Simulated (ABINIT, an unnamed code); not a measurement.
# KBr (Fm-3m): elastic constants by linear response

Aim: elastic and dielectric response of KBr (Fm-3m).

Calculated with ABINIT 10.8.3; DFT LDA, scalar-relativistic, plane waves, PseudoDojo norm-conserving pseudopotentials.

## (1) The structure

The structure is cubic, space group Fm-3m (No. 225). The conventional cell has a = 6.600 Å, b = 6.600 Å, c = 6.600 Å, α = 90.00°, β = 90.00°, γ = 90.00°. Nearest to K lie 6 Br at 3.30 Å. Nearest to Br lie 6 K at 3.30 Å. Farther neighbours and most contacts between anions are not listed.

As a file:

```cif
data_structure
_symmetry_space_group_name_H-M 'Fm-3m'
_symmetry_Int_Tables_number 225
_cell_length_a 6.6000
_cell_length_b 6.6000
_cell_length_c 6.6000
_cell_angle_alpha 90.000
_cell_angle_beta 90.000
_cell_angle_gamma 90.000
_cell_volume 287.50
loop_
_atom_site_label
_atom_site_type_symbol
_atom_site_symmetry_multiplicity
_atom_site_Wyckoff_symbol
_atom_site_fract_x
_atom_site_fract_y
_atom_site_fract_z
_atom_site_occupancy
K1 K 4 a 0.00000 0.00000 0.00000 1
Br1 Br 4 b 0.00000 0.50000 0.00000 1
```

## (2) A first look

A first run with smearing and empty bands tells whether the crystal has a gap, which decides between fixed occupations and smearing later on.

File probe.abi:

```
# ground state
tolvrs 1.0d-08
prtden 1
prtwf 1

# basis, mesh and filling
ecut 40.0
ecutsm 3.0
ngkpt 6 6 6
nshiftk 1
shiftk 0.0 0.0 0.0
istwfk *1
occopt 7
tsmear 0.005
nband 14
nstep 100
diemac 9.0
prtebands 0
prtgsr 0

# cell and atoms
acell 8.819171838 8.819171838 8.819171838
rprim 
    -0.7071067812 0.0 0.7071067812
    0.0 0.7071067812 0.7071067812
    -0.7071067812 0.7071067812 0.0
ntypat 2
znucl 19 35
natom 2
typat 1 2
xred 
    0.0 0.0 0.0
    0.5 0.5 0.5
pp_dirpath "./pseudo"
pseudos "K.upf, Br.upf"
```

Started as:

```console
> OMP_NUM_THREADS=1 mpirun -n 4 abinit probe.abi > probe.log
```

Numbers of over 12 decimals in the logs are rounded to 6 here.

probe.abo, the main output file:

```text
[banners, grids, parts of the stress and lines that vanish by symmetry left out]
- input  file    -> probe.abi
- output file    -> probe.abo
- root for input  files -> probei
[...]
Symmetries : space group Fm -3 m (#225); Bravais cF (face-center cubic)
[...]
mpw =        5961          nfft =      157464          nkpt =          16
[...]
== DATASET  1 ==================================================================
[...]
cutoff_energies: {ecut:  40.0, pawecutdg:  -1.0, }
[...]
ETOT  1  -45.809054080530    -4.581E+01 3.719E-02 1.191E+02
 ETOT  2  -45.830997953335    -2.194E-02 2.301E-02 8.023E+00
 ETOT  3  -45.831768978316    -7.710E-04 2.600E-03 3.409E-01
 ETOT  4  -45.831781165713    -1.219E-05 9.794E-04 3.574E-03
 ETOT  5  -45.831781258497    -9.278E-08 4.062E-04 3.856E-04
 ETOT  6  -45.831781287313    -2.882E-08 3.470E-04 1.170E-05
 ETOT  7  -45.831781287874    -5.613E-10 1.439E-04 2.870E-07
 ETOT  8  -45.831781287894    -2.021E-11 1.206E-04 1.239E-09
 At SCF step    8       vres2   =  1.24E-09 < tolvrs=  1.00E-08 =>converged.
[...]
sigma(1 1)=  5.62446179E-05  sigma(3 2)=  0.00000000E+00
  sigma(2 2)=  5.62446179E-05  sigma(3 1)=  0.00000000E+00
  sigma(3 3)=  5.62446179E-05  sigma(2 1)=  0.00000000E+00
[...]
convergence: {deltae: -2.021E-11, res2:  1.239E-09, residm:  1.206E-04, diffor: null, }
etotal    :  -4.58317813E+01
[...]
sigma(1 1)=  5.62446179E-05  sigma(3 2)=  0.00000000E+00
  sigma(2 2)=  5.62446179E-05  sigma(3 1)=  0.00000000E+00
  sigma(3 3)=  5.62446179E-05  sigma(2 1)=  0.00000000E+00
[...]
- sigma(1 1)=  1.65477379E+00  sigma(3 2)=  0.00000000E+00
- sigma(2 2)=  1.65477379E+00  sigma(3 1)=  0.00000000E+00
- sigma(3 3)=  1.65477379E+00  sigma(2 1)=  0.00000000E+00
[...]
fcart     -0.0000000000E+00 -0.0000000000E+00 -0.0000000000E+00
           strten      5.6244617867E-05  5.6244617867E-05  5.6244617867E-05
================================================================================

[key lines of the parts left out:]
pressure_GPa:  -1.6548E+00
```

Elapsed: 20 s, on 4 MPI ranks of Intel Xeon 6975P-C (Granite Rapids), shared host.

This step gave:

```
volume per atom   : 35.94 Å³
pressure          : -1.655 GPa
gap on the k-mesh : 4.032 eV
```

A gap of 4.0 eV opens on this mesh, so the crystal is taken as an insulator.

## (3) Relaxation

The harmonic expansion needs vanishing forces, and a free crystal bears no stress, so cell and atoms are brought to rest. Stress is more sensitive to the basis than forces are: the last 3 Ha under the cutoff are smoothed with ecutsm.

File relax.abi:

```
# relaxation
ionmov 2
optcell 2
dilatmx 1.08
ntime 40
tolmxf 1.0d-05
tolvrs 1.0d-14
prtwf 0
prtden 0
chksymtnons 0

# basis, mesh and filling
ecut 40.0
ecutsm 3.0
ngkpt 6 6 6
nshiftk 1
shiftk 0.0 0.0 0.0
istwfk *1
occopt 1
nband 8
nstep 100
diemac 9.0
prtebands 0
prtgsr 0

# cell and atoms
acell 8.819171838 8.819171838 8.819171838
rprim 
    -0.7071067812 0.0 0.7071067812
    0.0 0.7071067812 0.7071067812
    -0.7071067812 0.7071067812 0.0
ntypat 2
znucl 19 35
natom 2
typat 1 2
xred 
    0.0 0.0 0.0
    0.5 0.5 0.5
pp_dirpath "./pseudo"
pseudos "K.upf, Br.upf"
```

Started as:

```console
> OMP_NUM_THREADS=1 mpirun -n 4 abinit relax.abi > relax.log
```

relax.abo, the main output file:

```text
[banners, grids, parts of the stress and lines that vanish by symmetry left out]
- input  file    -> relax.abi
- output file    -> relax.abo
- root for input  files -> relaxi
[...]
Symmetries : space group Fm -3 m (#225); Bravais cF (face-center cubic)
[...]
mpw =        7419          nfft =      216000          nkpt =          16
[...]
== DATASET  1 ==================================================================
[...]
cutoff_energies: {ecut:  40.0, pawecutdg:  -1.0, }
[...]
ETOT  1  -45.805180256407    -4.581E+01 4.650E-02 1.686E+02
 ETOT  2  -45.830990339635    -2.581E-02 8.980E-06 1.161E+01
 ETOT  3  -45.831773415350    -7.831E-04 1.531E-05 3.491E-01
 ETOT  4  -45.831781146685    -7.731E-06 7.057E-07 7.230E-03
 ETOT  5  -45.831781273994    -1.273E-07 1.194E-08 1.992E-04
[...]
At SCF step   12       vres2   =  1.81E-15 < tolvrs=  1.00E-14 =>converged.
[...]
sigma(1 1)=  5.62436895E-05  sigma(3 2)=  0.00000000E+00
  sigma(2 2)=  5.62436895E-05  sigma(3 1)=  0.00000000E+00
  sigma(3 3)=  5.62436895E-05  sigma(2 1)=  0.00000000E+00
[...]
convergence: {deltae: -6.416E-12, res2:  1.809E-15, residm:  2.216E-18, diffor: null, }
etotal    :  -4.58317813E+01
[...]
ETOT  1  -45.831851322211    -4.583E+01 5.537E-07 1.713E+00
[...]
At SCF step   11       vres2   =  6.21E-16 < tolvrs=  1.00E-14 =>converged.
[...]
sigma(1 1)=  5.42466740E-05  sigma(3 2)=  0.00000000E+00
  sigma(2 2)=  5.42466740E-05  sigma(3 1)=  0.00000000E+00
  sigma(3 3)=  5.42466740E-05  sigma(2 1)=  0.00000000E+00
[...]
convergence: {deltae: -3.553E-14, res2:  6.210E-16, residm:  1.281E-19, diffor: null, }
etotal    :  -4.58319167E+01
[...]
ETOT  1  -45.802438434724    -4.580E+01 6.518E+00 9.098E+02
[...]
At SCF step   13       vres2   =  4.13E-16 < tolvrs=  1.00E-14 =>converged.
[...]
sigma(1 1)= -1.57942673E-05  sigma(3 2)=  0.00000000E+00
  sigma(2 2)= -1.57942673E-05  sigma(3 1)=  0.00000000E+00
  sigma(3 3)= -1.57942673E-05  sigma(2 1)=  0.00000000E+00
[...]
convergence: {deltae: -1.897E-12, res2:  4.125E-16, residm:  8.294E-20, diffor: null, }
etotal    :  -4.58332399E+01
[...]
ETOT  1  -45.831691978637    -4.583E+01 3.172E-07 4.477E+01
[...]
At SCF step   10       vres2   =  9.10E-15 < tolvrs=  1.00E-14 =>converged.
[...]
sigma(1 1)=  2.66463061E-06  sigma(3 2)=  0.00000000E+00
  sigma(2 2)=  2.66463061E-06  sigma(3 1)=  0.00000000E+00
  sigma(3 3)=  2.66463061E-06  sigma(2 1)=  0.00000000E+00
[...]
convergence: {deltae:  3.695E-13, res2:  9.097E-15, residm:  4.823E-17, diffor: null, }
etotal    :  -4.58333099E+01
[...]
ETOT  1  -45.833278704246    -4.583E+01 5.402E-04 9.407E-01
[...]
ETOT  9  -45.833312178055     1.371E-12 8.773E-17 5.400E-13
 ETOT 10  -45.833312178058    -2.281E-12 1.119E-18 5.572E-16
 At SCF step   10       vres2   =  5.57E-16 < tolvrs=  1.00E-14 =>converged.
[...]
sigma(1 1)=  9.55294724E-08  sigma(3 2)=  0.00000000E+00
  sigma(2 2)=  9.55294724E-08  sigma(3 1)=  0.00000000E+00
  sigma(3 3)=  9.55294724E-08  sigma(2 1)=  0.00000000E+00
[...]
convergence: {deltae: -2.281E-12, res2:  5.572E-16, residm:  1.119E-18, diffor: null, }
etotal    :  -4.58333122E+01
[...]
At Broyd/MD step   5, gradients are converged :
[...]
sigma(1 1)=  9.55294724E-08  sigma(3 2)=  0.00000000E+00
  sigma(2 2)=  9.55294724E-08  sigma(3 1)=  0.00000000E+00
  sigma(3 3)=  9.55294724E-08  sigma(2 1)=  0.00000000E+00
[...]
- sigma(1 1)=  2.81057411E-03  sigma(3 2)=  0.00000000E+00
- sigma(2 2)=  2.81057411E-03  sigma(3 1)=  0.00000000E+00
- sigma(3 3)=  2.81057411E-03  sigma(2 1)=  0.00000000E+00
[...]
fcart     -0.0000000000E+00 -0.0000000000E+00 -0.0000000000E+00
           strten      9.5529472374E-08  9.5529472373E-08  9.5529472374E-08
================================================================================

[key lines of the parts left out:]
pressure_GPa:  -2.8106E-03
Total energy (etotal) [Ha]= -4.58333121780577E+01
```

Run time: 74 s. Hardware: 4 MPI ranks; 4.9 min of CPU time.

Relaxation path:

```csv
step,energy less that of the first step (eV),largest force (eV/Å),volume (Å³)
1,0.0000,0.0000,71.87
2,-0.0037,0.0000,71.51
3,-0.0397,0.0000,63.24
4,-0.0416,0.0000,64.87
5,-0.0417,0.0000,64.63
```

```csv
"conventional cell, symmetrised",before,after,change
a (Å),6.600,6.370,-3.5 %
b (Å),6.600,6.370,-3.5 %
c (Å),6.600,6.370,-3.5 %
volume (Å³/atom),35.94,32.32,-10.1 %
```

The relaxed structure:

```cif
data_structure
_symmetry_space_group_name_H-M 'P 1'
_symmetry_Int_Tables_number 1
_cell_length_a 4.5046
_cell_length_b 4.5046
_cell_length_c 4.5046
_cell_angle_alpha 60.000
_cell_angle_beta 60.000
_cell_angle_gamma 60.000
_cell_volume 64.63
loop_
_atom_site_label
_atom_site_type_symbol
_atom_site_fract_x
_atom_site_fract_y
_atom_site_fract_z
_atom_site_occupancy
K1 K 0.00000 0.00000 0.00000 1
Br2 Br 0.50000 0.50000 0.50000 1
```

Read from the output:

| Property | Result |
| --- | --- |
| volume per atom | 32.32 Å³ |
| pressure | -0.002811 GPa |

The volume changes by -10.1 % in this run and stands -10.1 % from the first cell.

## (4) Ground state

First-order wavefunctions inherit every error of the ground state, hence the very tight tolvrs. ecutsm smooths the kinetic energy at the cutoff, which the strain response needs since the basis changes with the cell.

gs.abi, as its differences from probe.abi of step 2:

```diff
@@ -1,3 +1,3 @@
 # ground state
-tolvrs 1.0d-08
+tolvrs 1.0d-16
 prtden 1
@@ -12,5 +12,4 @@
 istwfk *1
-occopt 7
-tsmear 0.005
-nband 14
+occopt 1
+nband 8
 nstep 100
@@ -21,3 +20,3 @@
 # cell and atoms
-acell 8.819171838 8.819171838 8.819171838
+acell 8.512382047 8.512382047 8.512382047
 rprim
```

Started as:

```console
> OMP_NUM_THREADS=1 mpirun -n 4 abinit gs.abi > gs.log
```

gs.abo, the main output file:

```text
[banners, grids, parts of the stress and lines that vanish by symmetry left out]
- input  file    -> gs.abi
- output file    -> gs.abo
- root for input  files -> gsi
[...]
Symmetries : space group Fm -3 m (#225); Bravais cF (face-center cubic)
[...]
mpw =        5303          nfft =      125000          nkpt =          16
[...]
== DATASET  1 ==================================================================
[...]
cutoff_energies: {ecut:  40.0, pawecutdg:  -1.0, }
[...]
ETOT  1  -45.805520730445    -4.581E+01 9.342E-02 7.835E+01
 ETOT  2  -45.832896059543    -2.738E-02 3.276E-04 3.825E+00
 ETOT  3  -45.833304943892    -4.089E-04 6.472E-06 1.779E-01
 ETOT  4  -45.833312102910    -7.159E-06 7.006E-07 1.584E-03
 ETOT  5  -45.833312158959    -5.605E-08 5.320E-09 1.872E-04
[...]
ETOT 12  -45.833312174646     8.811E-13 5.553E-19 1.305E-16
 ETOT 13  -45.833312174644     2.203E-12 1.637E-20 1.046E-17
 At SCF step   13       vres2   =  1.05E-17 < tolvrs=  1.00E-16 =>converged.
[...]
sigma(1 1)=  9.55507689E-08  sigma(3 2)=  0.00000000E+00
  sigma(2 2)=  9.55507689E-08  sigma(3 1)=  0.00000000E+00
  sigma(3 3)=  9.55507689E-08  sigma(2 1)=  0.00000000E+00
[...]
convergence: {deltae:  2.203E-12, res2:  1.046E-17, residm:  1.637E-20, diffor: null, }
etotal    :  -4.58333122E+01
[...]
sigma(1 1)=  9.55507689E-08  sigma(3 2)=  0.00000000E+00
  sigma(2 2)=  9.55507689E-08  sigma(3 1)=  0.00000000E+00
  sigma(3 3)=  9.55507689E-08  sigma(2 1)=  0.00000000E+00
[...]
- sigma(1 1)=  2.81120068E-03  sigma(3 2)=  0.00000000E+00
- sigma(2 2)=  2.81120068E-03  sigma(3 1)=  0.00000000E+00
- sigma(3 3)=  2.81120068E-03  sigma(2 1)=  0.00000000E+00
[...]
fcart     -0.0000000000E+00 -0.0000000000E+00 -0.0000000000E+00
           strten      9.5550768885E-08  9.5550768885E-08  9.5550768885E-08
================================================================================

[key lines of the parts left out:]
pressure_GPa:  -2.8112E-03
```

The job ended after 13 s (4 MPI ranks).

The cell stands at -0.0028 GPa, close enough for phonons.

## (5) The gap at rest

Empty bands on the ground state's density check that the gap assumed so far is there in this cell.

File gap.abi:

```
# empty bands on the ground state's density
iscf -2
getden_filepath "gso_DEN"
tolwfr 1.0d-12
nbdbuf 2
prtwf 0

# basis, mesh and filling
ecut 40.0
ecutsm 3.0
ngkpt 6 6 6
nshiftk 1
shiftk 0.0 0.0 0.0
istwfk *1
occopt 1
nband 12
nstep 100
diemac 9.0
prtebands 0
prtgsr 0

# cell and atoms
acell 8.512382047 8.512382047 8.512382047
rprim 
    -0.7071067812 0.0 0.7071067812
    0.0 0.7071067812 0.7071067812
    -0.7071067812 0.7071067812 0.0
ntypat 2
znucl 19 35
natom 2
typat 1 2
xred 
    0.0 0.0 0.0
    0.5 0.5 0.5
pp_dirpath "./pseudo"
pseudos "K.upf, Br.upf"
```

Started as:

```console
> OMP_NUM_THREADS=1 mpirun -n 4 abinit gap.abi > gap.log
```

gap.abo, the main output file:

```text
[banners, grids, parts of the stress and lines that vanish by symmetry left out]
- input  file    -> gap.abi
- output file    -> gap.abo
- root for input  files -> gapi
[...]
Symmetries : space group Fm -3 m (#225); Bravais cF (face-center cubic)
[...]
mpw =        5303          nfft =      125000          nkpt =          16
[...]
== DATASET  1 ==================================================================
[...]
cutoff_energies: {ecut:  40.0, pawecutdg:  -1.0, }
[...]
-outvars: echo values of variables after computation
            acell      8.5123820470E+00  8.5123820470E+00  8.5123820470E+00 Bohr
================================================================================
```

Run time: 12 s. Hardware: 4 MPI ranks.

Read from the output:

| Property | Result |
| --- | --- |
| gap on the k-mesh | 4.324 eV |

In this cell the gap on the mesh is 4.3 eV, direct, so fixed occupations hold.

[end of part 1 of 3]

[Host names and launcher messages were left out of these logs when they were recorded.]

[Logs are printed without paths, hosts, clocks, repeated set-up lines and the standing remarks that a program may print on its own settings, such as how far it seeks lower states.]

[Hosts, paths, dates, database ids (printed as entryN), source tags and the programs' standing remarks are cut or masked in the printed files.]
